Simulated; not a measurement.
# Optical spectrum of CdH2O2 (model structure), level by level, part 2 of 2

Aim: to see which settings the spectrum of CdH2O2 (model structure) depends on, and what each costs. The cell was made here by substitution or stacking, whether or not such a phase is known.

DFT, PBE, plane-wave PAW, default files, scalar-relativistic, independent-particle optical response without local fields.

So far. Step 4 (Coarser mesh, 8×8×1): The static polarisability stays at 1.01 Å, the least direct gap stays at 2.29 eV and the onset stays at 3.09 eV, in 63 % of the base run's time. Step 5 (Spin-orbit coupling): The static polarisability stays at 1.01 Å, the least direct gap goes from 2.29 to 2.27 eV and the onset stays at 3.09 eV, at 6.1 times the base run's time.

**6. A changed input**

In this try the input is made faulty on purpose, to show what that does.

This step: DFT, PBE, plane-wave PAW, default files, scalar-relativistic, independent-particle optical response without local fields.

Input file input.yaml:

```yaml
crystal:
  lattice:
    - [3.5746948391, 0.0618993027, 0.0]
    - [1.7294592743, 3.1290965685, 0.0]
    - [0.0, 0.0, 19.12]
  atoms:
    - { symbol: Cd, position: [0.0886082226, -0.0886082226, 0.5] }
    - { symbol: O, position: [0.4220220728, 0.2448093028, 0.4428321526] }
    - { symbol: O, position: [0.7551906972, 0.5779779272, 0.5571678474] }
    - { symbol: H, position: [0.4217743189, 0.2445333115, 0.3921925018] }
    - { symbol: H, position: [0.7554666885, 0.5782256811, 0.6078074982] }
kpoints:
  mp_grid: { grid: [9, 9, 1] }
scf:
  occupations: { method: fixed }
  max_iter: 2
  convergence: { accept_max_iter: true }
hamiltonian:
  xc: pbe
  pseudopotentials: { kind: paw }
output:
  optics:
    e_range: [0, 12]
    de: 0.05
    sigma: 0.1
    nscf_kmesh: { grid: [12, 12, 1] }
    bands: { spectra_wanted_up_to: 12 }
```

Command:

```sh
dft run input.yaml --threads 4 --pin off --max-ram 8192MiB --backend cpu --events-out ev --progress --plain --runs-dir out
```

Numbers of over 12 decimals in the logs are rounded to 6 here.

What it wrote:

```text
Warning: at least one further symmetry operation maps every atom of the structure, as the run holds it, onto an atom to within 2.29e-5 (fractional), and is not used: no operation is sought that the atoms, as the run holds them, miss by more than 2.00e-5, twice crystal.symmetry.tolerance (1.0e-5). The run uses 2 unitary operations. The run imposes no operation that its atoms and lattice do not hold. Figures that only  [...]
Warning: scf.convergence.dr2_threshold = 1e-7 eV is looser than 1e-11 eV, the default for `output.optics` on PAW and all-electron files, and scf.convergence.accept_max_iter lets an SCF close with it unmet: empty levels that such a close leaves unsettled move lines of the spectra; remove scf.convergence.accept_max_iter, and set scf.convergence.dr2_threshold to the tightest value that every SCF of the run reaches
settings of this run that can trade accuracy for cost: scf.convergence.accept_max_iter: true. Do not mix this run's numbers with those of runs without the same settings; the input reference describes each key
Engine: dft, x86_64-unknown-linux-gnu
Pseudopotentials: kind: paw
Pseudopotential: Cd, paw, valence charge 20, recommended cutoff 420 eV (normal), Cd.paw
Pseudopotential: O, paw, valence charge 6, recommended cutoff 420 eV (normal), O.paw
Pseudopotential: H, paw, valence charge 1, recommended cutoff 420 eV (normal), H.paw
Functional definition: PBE
  parameter kappa = 0.804
  parameter beta = 0.066725
  exchange = pbe_x(kappa = kappa, mu = beta*pi^2/3)
  correlation = pbe_c(beta = beta)
Crystal: 5 atoms, lattice volume = 211.821 Å³
Basis set: ecut = 420 eV, 4077 PW (Γ)
Bands: 22, of which v1, the nominal top of the filled ones, is band 17 counted from 1 (16 counted from 0)
Symmetry: 2 space group operations
k-points: 25 of 81 (time reversal used)
Non-local potential: Cd, projectors of the file, l = 0: 3, l = 1: 2, l = 2: 2, l = 3: 1
Non-local potential: O, projectors of the file, l = 0: 2, l = 1: 2, l = 2: 1
Non-local potential: H, projectors of the file, l = 0: 2, l = 1: 1
PAW form: soft (Blöchl's): semilocal exchange-correlation on the pseudo side does not see the compensation charge
PAW one-centre angular grid: Cd, 590 points (default); XC on 64 Gauss nodes
PAW one-centre angular grid: O, 110 points (default); XC on 64 Gauss nodes
PAW one-centre angular grid: H, 110 points (default); XC on 64 Gauss nodes
Initial density: superposition of atomic densities (neutral atoms: chi_scale 0, normalization atom), corrected by the library's trained network
Initial wavefunctions: pseudopotential atomic-orbital guess
Functional: x = pbe(κ = 0.804, μ = 0.219515), c = pbe(β = 0.066725)
SCF iter   1: F=—  HF=-9421.173580 eV  |F-HF|=—  |Δ(HF+E_count)|=         —  Δρ=1.55e-3  dr2=7.39e-3  ethr=1.77e-3  ⟨swp⟩=9.4  Hψ=5971  notcnv=0
preconditioner: auto → none  [insulator: Δε(μ)=2.346 eV  Ē_g=12.234 eV  n_scr=12 (ndim 8)  ℏωp=13.0 eV  f_vac=0.723  ε∞_Penn≈2.1]
SCF iter   2: F=-9421.171069 eV  HF=-9421.171754 eV  |F-HF|=6.85e-4  |Δ(HF+E_count)|=   1.83e-3  Δρ=9.73e-4  dr2=1.97e-3  ethr=2.17e-5  ⟨swp⟩=5.8  Hψ=3208  notcnv=0
stopped at the declared iteration budget: scf.max_iter = 2 spent with dr2 = 2.0e-3 eV against the standard gate 1.0e-7 eV (scf.convergence.accept_max_iter; the run is reported unconverged — every observable carries the unconverged density's error)
SCF 1 stopped at its iteration budget after 2 iterations (unconverged): F = -9421.171069 eV  dr2 = 1.97e-3
  greatest PAW one-centre occupation: 1.000 electrons in one spin orbital (limit 2), on the Cd atom at site 0 (counted from 0), in its partial waves of l = 1
NSCF: frozen V_eff on 43 k-points
NSCF: frozen V_eff on 1 k-points
[...]
output.optics: what the bands over the 47 summed would add to eps1, eps2 and the energy-loss function is held between a lower and an upper bound (9 Lanczos steps). eps1, eps2 and their loss function (loss_summed_bands) are given on every row as the summed bands alone make them. Along an axis, on a row where the two bounds hold the loss function to about 1 % of the greater of itself and 0.5 % of |1/eps|, its cell (loss_completed) is given, with the completed eps1 and eps2 that it is formed of (a cell that is left empty reads nan in the table and null in the record). The two bounds hold it so along every axis on all 241 rows up to 12.000 eV. [rest of the remark cut]
SCF stopped at the declared iteration budget after 2 iterations (unconverged)
Free energy (F): -9421.171069 eV
Harris-Foulkes:  -9421.171754 eV  (|F-HF|=6.85e-4)
Internal energy: -9421.171069 eV  (E = F + TS)
E sigma→0 (E₀):  -9421.171069 eV
Fermi energy:    -2.244595 eV
--- Per-component energies (eV) ---
  E_band       = -796.954570
  E_kinetic    = 881.831801
  E_local      = -25090.132007  (includes V_loc(G=0)·N_el)
  E_nonlocal   = 135.938422
  E_hartree    = 12163.346307
  E_xc         = -340.220766
  E_vxc        = -430.270453  (∫ρ·V_xc dr)
  E_paw        = -4403.477561  (= ΣΔE_a)
  E_vpaw       = -617.502242  (= ΣTr[D̂ρ^β])
  E_aug_tail   = 0.002370  (compensation charges beyond the density's cutoff)
  E_ewald      = 7231.540366
  E_smearing   = -0.000000  (= −TS)
  E_closure    = 0.000000  (closes the sum)
  Σ components = -9421.171069   (vs F -9421.171069, Δ=0.00e0)
--- Band table (eV; the first three rows and the last of 25) ---
  k-point 0: bands = [... 13 lower, -3.1409, -3.1377, -2.2470, -2.2446, 0.0405, 1.2244, 1.9371, 2.8363, ... 1 higher]
  k-point 1: bands = [... 13 lower, -3.4680, -3.2003, -2.4877, -2.2671, 0.4419, 1.4366, 2.1443, 3.0591, ... 1 higher]
  k-point 2: bands = [... 13 lower, -4.0842, -3.3988, -3.0614, -2.2876, 1.3411, 2.0051, 2.7525, 3.6296, ... 1 higher]
  k-point 24: bands = [... 13 lower, -4.8387, -4.2172, -3.7449, -2.4417, 4.0737, 4.1628, 5.1845, 5.2756, ... 1 higher]
settings of this run that can trade accuracy for cost: scf.convergence.accept_max_iter: true. Do not mix this run's numbers with those of runs without the same settings; the input reference describes each key
```

It took 18 s on 4 threads of Intel Xeon Platinum 8488C (Sapphire Rapids), shared host; peak memory 1.1 GiB.

No converged result was reached; the numbers in the log don't describe the system.

The fault put into the input: a ground state stopped after two or three iterations (scf.convergence = {"accept_max_iter": true}).

The cure is to go back to the base run's input.

**7. Sum at the mesh points, 12×12×1**

Without k·p interpolation the sum runs over the mesh points alone, as most programs do it; it is cheaper and noisier.

Edit input.yaml of step 6 so:

```diff
@@ -15,4 +15,2 @@
   occupations: { method: fixed }
-  max_iter: 2
-  convergence: { accept_max_iter: true }
 hamiltonian:
@@ -26,2 +24,3 @@
     nscf_kmesh: { grid: [12, 12, 1] }
+    kdotp_interpolation: "off"
     bands: { spectra_wanted_up_to: 12 }
```

What it wrote:

```text
[...]
Crystal: 5 atoms, lattice volume = 211.821 Å³
Basis set: ecut = 420 eV, 4077 PW (Γ)
Bands: 22, of which v1, the nominal top of the filled ones, is band 17 counted from 1 (16 counted from 0)
[...]
k-points: 25 of 81 (time reversal used)
[...]
SCF 1 converged in 10 iterations: F = -9421.171403 eV  dr2 = 3.97e-13
[...]
SCF converged after 10 iterations
Free energy (F): -9421.171403 eV
[...]
Fermi energy:    -2.126359 eV
[...]
(head of the table of spectra)
# eps_inf(xx yy zz) = 1.664669 1.664806 1.529076
# eps_inf_bands = all
# eps_inf_summed_bands(xx yy zz) = 1.574355 1.574492 1.452144
# eps_inf_completed(xx yy zz) = 1.664669 1.664806 1.529076
# k_sum = mesh_points (output.optics.kdotp_interpolation: off)
# eps_inf_relative_error = 0.0021
# f_sum_n_eff(xx yy zz) = 8.289782 8.289761 10.607872 of n_electrons = 34.000000
# f_sum_n_eff_momentum_only(xx yy zz) = 7.206667 7.206339 9.336493
# n_bands = 46
# n_bands_set_by = photon_energy
# valid_up_to_ev = 16.818183
# evaluated_top_ev = 120.000000
# all_electron_strengths = true
# band_completion = completed
# lanczos_steps = 9
# wanted_up_to_ev = 12.000000
```

Elapsed: 12 s, on 4 threads; peak memory 0.85 GiB.

Numbers from this step:

| Property | Result |
| --- | --- |
| static polarisability along x | 1.011 Å |
| least direct gap on the mesh | 2.293 eV |
| bands summed | 46 |
| spectra valid up to | 16.82 eV |
| electrons in the f-sum | 8.290 |

The sum runs over mesh points 0.17 Å⁻¹ apart with no interpolation, so peaks are partly noise of the mesh and static values carry its error.

The static polarisability stays at 1.01 Å and the least direct gap stays at 2.29 eV, in 61 % of the base run's time.

**8. Line width, 0.03 eV**

Only the lines' width or shape changes, not the transitions.

Edit input.yaml of step 7 so:

```diff
@@ -22,5 +22,4 @@
     de: 0.05
-    sigma: 0.1
+    sigma: 0.03
     nscf_kmesh: { grid: [12, 12, 1] }
-    kdotp_interpolation: "off"
     bands: { spectra_wanted_up_to: 12 }
```

What it wrote:

```text
[...]
Crystal: 5 atoms, lattice volume = 211.821 Å³
Basis set: ecut = 420 eV, 4077 PW (Γ)
Bands: 22, of which v1, the nominal top of the filled ones, is band 17 counted from 1 (16 counted from 0)
[...]
k-points: 25 of 81 (time reversal used)
[...]
SCF 1 converged in 10 iterations: F = -9421.171403 eV  dr2 = 3.97e-13
[...]
SCF converged after 10 iterations
Free energy (F): -9421.171403 eV
[...]
Fermi energy:    -2.126359 eV
[...]
(head of the table of spectra)
# eps_inf(xx yy zz) = 1.664782 1.664915 1.529184
# eps_inf_bands = all
# eps_inf_summed_bands(xx yy zz) = 1.572509 1.572661 1.449132
# eps_inf_completed(xx yy zz) = 1.664782 1.664915 1.529184
# k_sum = mesh_cells
# eps2_relative_error = 0.0013
# eps_inf_relative_error = 0.0050
# f_sum_n_eff(xx yy zz) = 8.153772 8.152574 10.389321 of n_electrons = 34.000000
# f_sum_n_eff_momentum_only(xx yy zz) = 7.100267 7.100248 9.177173
# n_bands = 45
# n_bands_set_by = photon_energy
# valid_up_to_ev = 16.709163
# evaluated_top_ev = 119.700000
# all_electron_strengths = true
# band_completion = completed
# lanczos_steps = 10
# wanted_up_to_ev = 12.000000
# change_inside_cells = 0.0011 (estimated)
```

Wall time 22 s (4 threads); peak memory 1.1 GiB.

Read-outs, printed or worked out from the files:

```
onset (0.5 % absorbance, or the direct gap if higher) : 3.153 eV
strongest absorbance peak                             : 11.73 eV
peak absorbance                                       : 7.384 %
bands summed                                          : 45
spectra valid up to                                   : 16.71 eV
program's estimate of the k-sum error in Im epsilon   : 0.13 %
electrons in the f-sum                                : 8.154
```

The static polarisability stays at 1.01 Å, the least direct gap stays at 2.29 eV and the onset goes from 3.09 to 3.15 eV, at about the same cost.

**9. The ladder**

Missteps, static runs and runs along another axis are left out of this table.

Times are for 4 threads of Intel Xeon Platinum 8488C (Sapphire Rapids), shared host. The runs compared:

| no. | run | least direct gap on the mesh (eV) | static polarisability along x (Å) | time | memory (GiB) |
| --- | --- | --- | --- | --- | --- |
| 1 | spectrum | 2.293 | 1.011 | 19 s | 1.1 |
| 2 | coarser mesh, 8×8×1 | 2.293 | 1.012 | 12 s | 0.95 |
| 3 | spin-orbit coupling | 2.267 | 1.013 | 1.9 min | 2.3 |
| 4 | sum at the mesh points, 12×12×1 (k not converged) | 2.293 | 1.011 | 12 s | 0.85 |
| 5 | line width, 0.03 eV | 2.293 | 1.011 | 22 s | 1.1 |

**10. Summary of results**

```yaml
static_polarisability_along_x: 1.01 Å
onset_0p5_absorbance_or_the_direct_gap_if_higher: 3.09 eV
strongest_absorbance_peak: 11.7 eV
peak_absorbance: 6.65 %
```

What this shows: The static polarisability changes by under 1 % in “spin-orbit coupling”, “coarser mesh, 8×8×1”, “line width, 0.03 eV” and “sum at the mesh points, 12×12×1”. The absorbance passes 0.5 % only at 3.09 eV, 0.80 eV above the least direct gap: the lowest transitions are weak or forbidden for this polarisation, or few states take part. Excitons and phonon-assisted transitions are missing, and so are local fields; PBE gaps are as a rule too small, which pulls the onset down and the polarisability up. In the base run ε includes the program's bounded estimate of what the bands above those summed add. In the base run the cell is 19.1 Å high, and the in-plane polarisability is (ε − 1) times that height over 4π; a run in another cell uses its own height.

[Logs are printed without paths, hosts, clocks, repeated set-up lines and the standing remarks that a program may print on its own settings, such as how far it seeks lower states.]

[Hosts, paths, dates, database ids (printed as entryN), source tags and the programs' standing remarks are cut or masked in the printed files.]
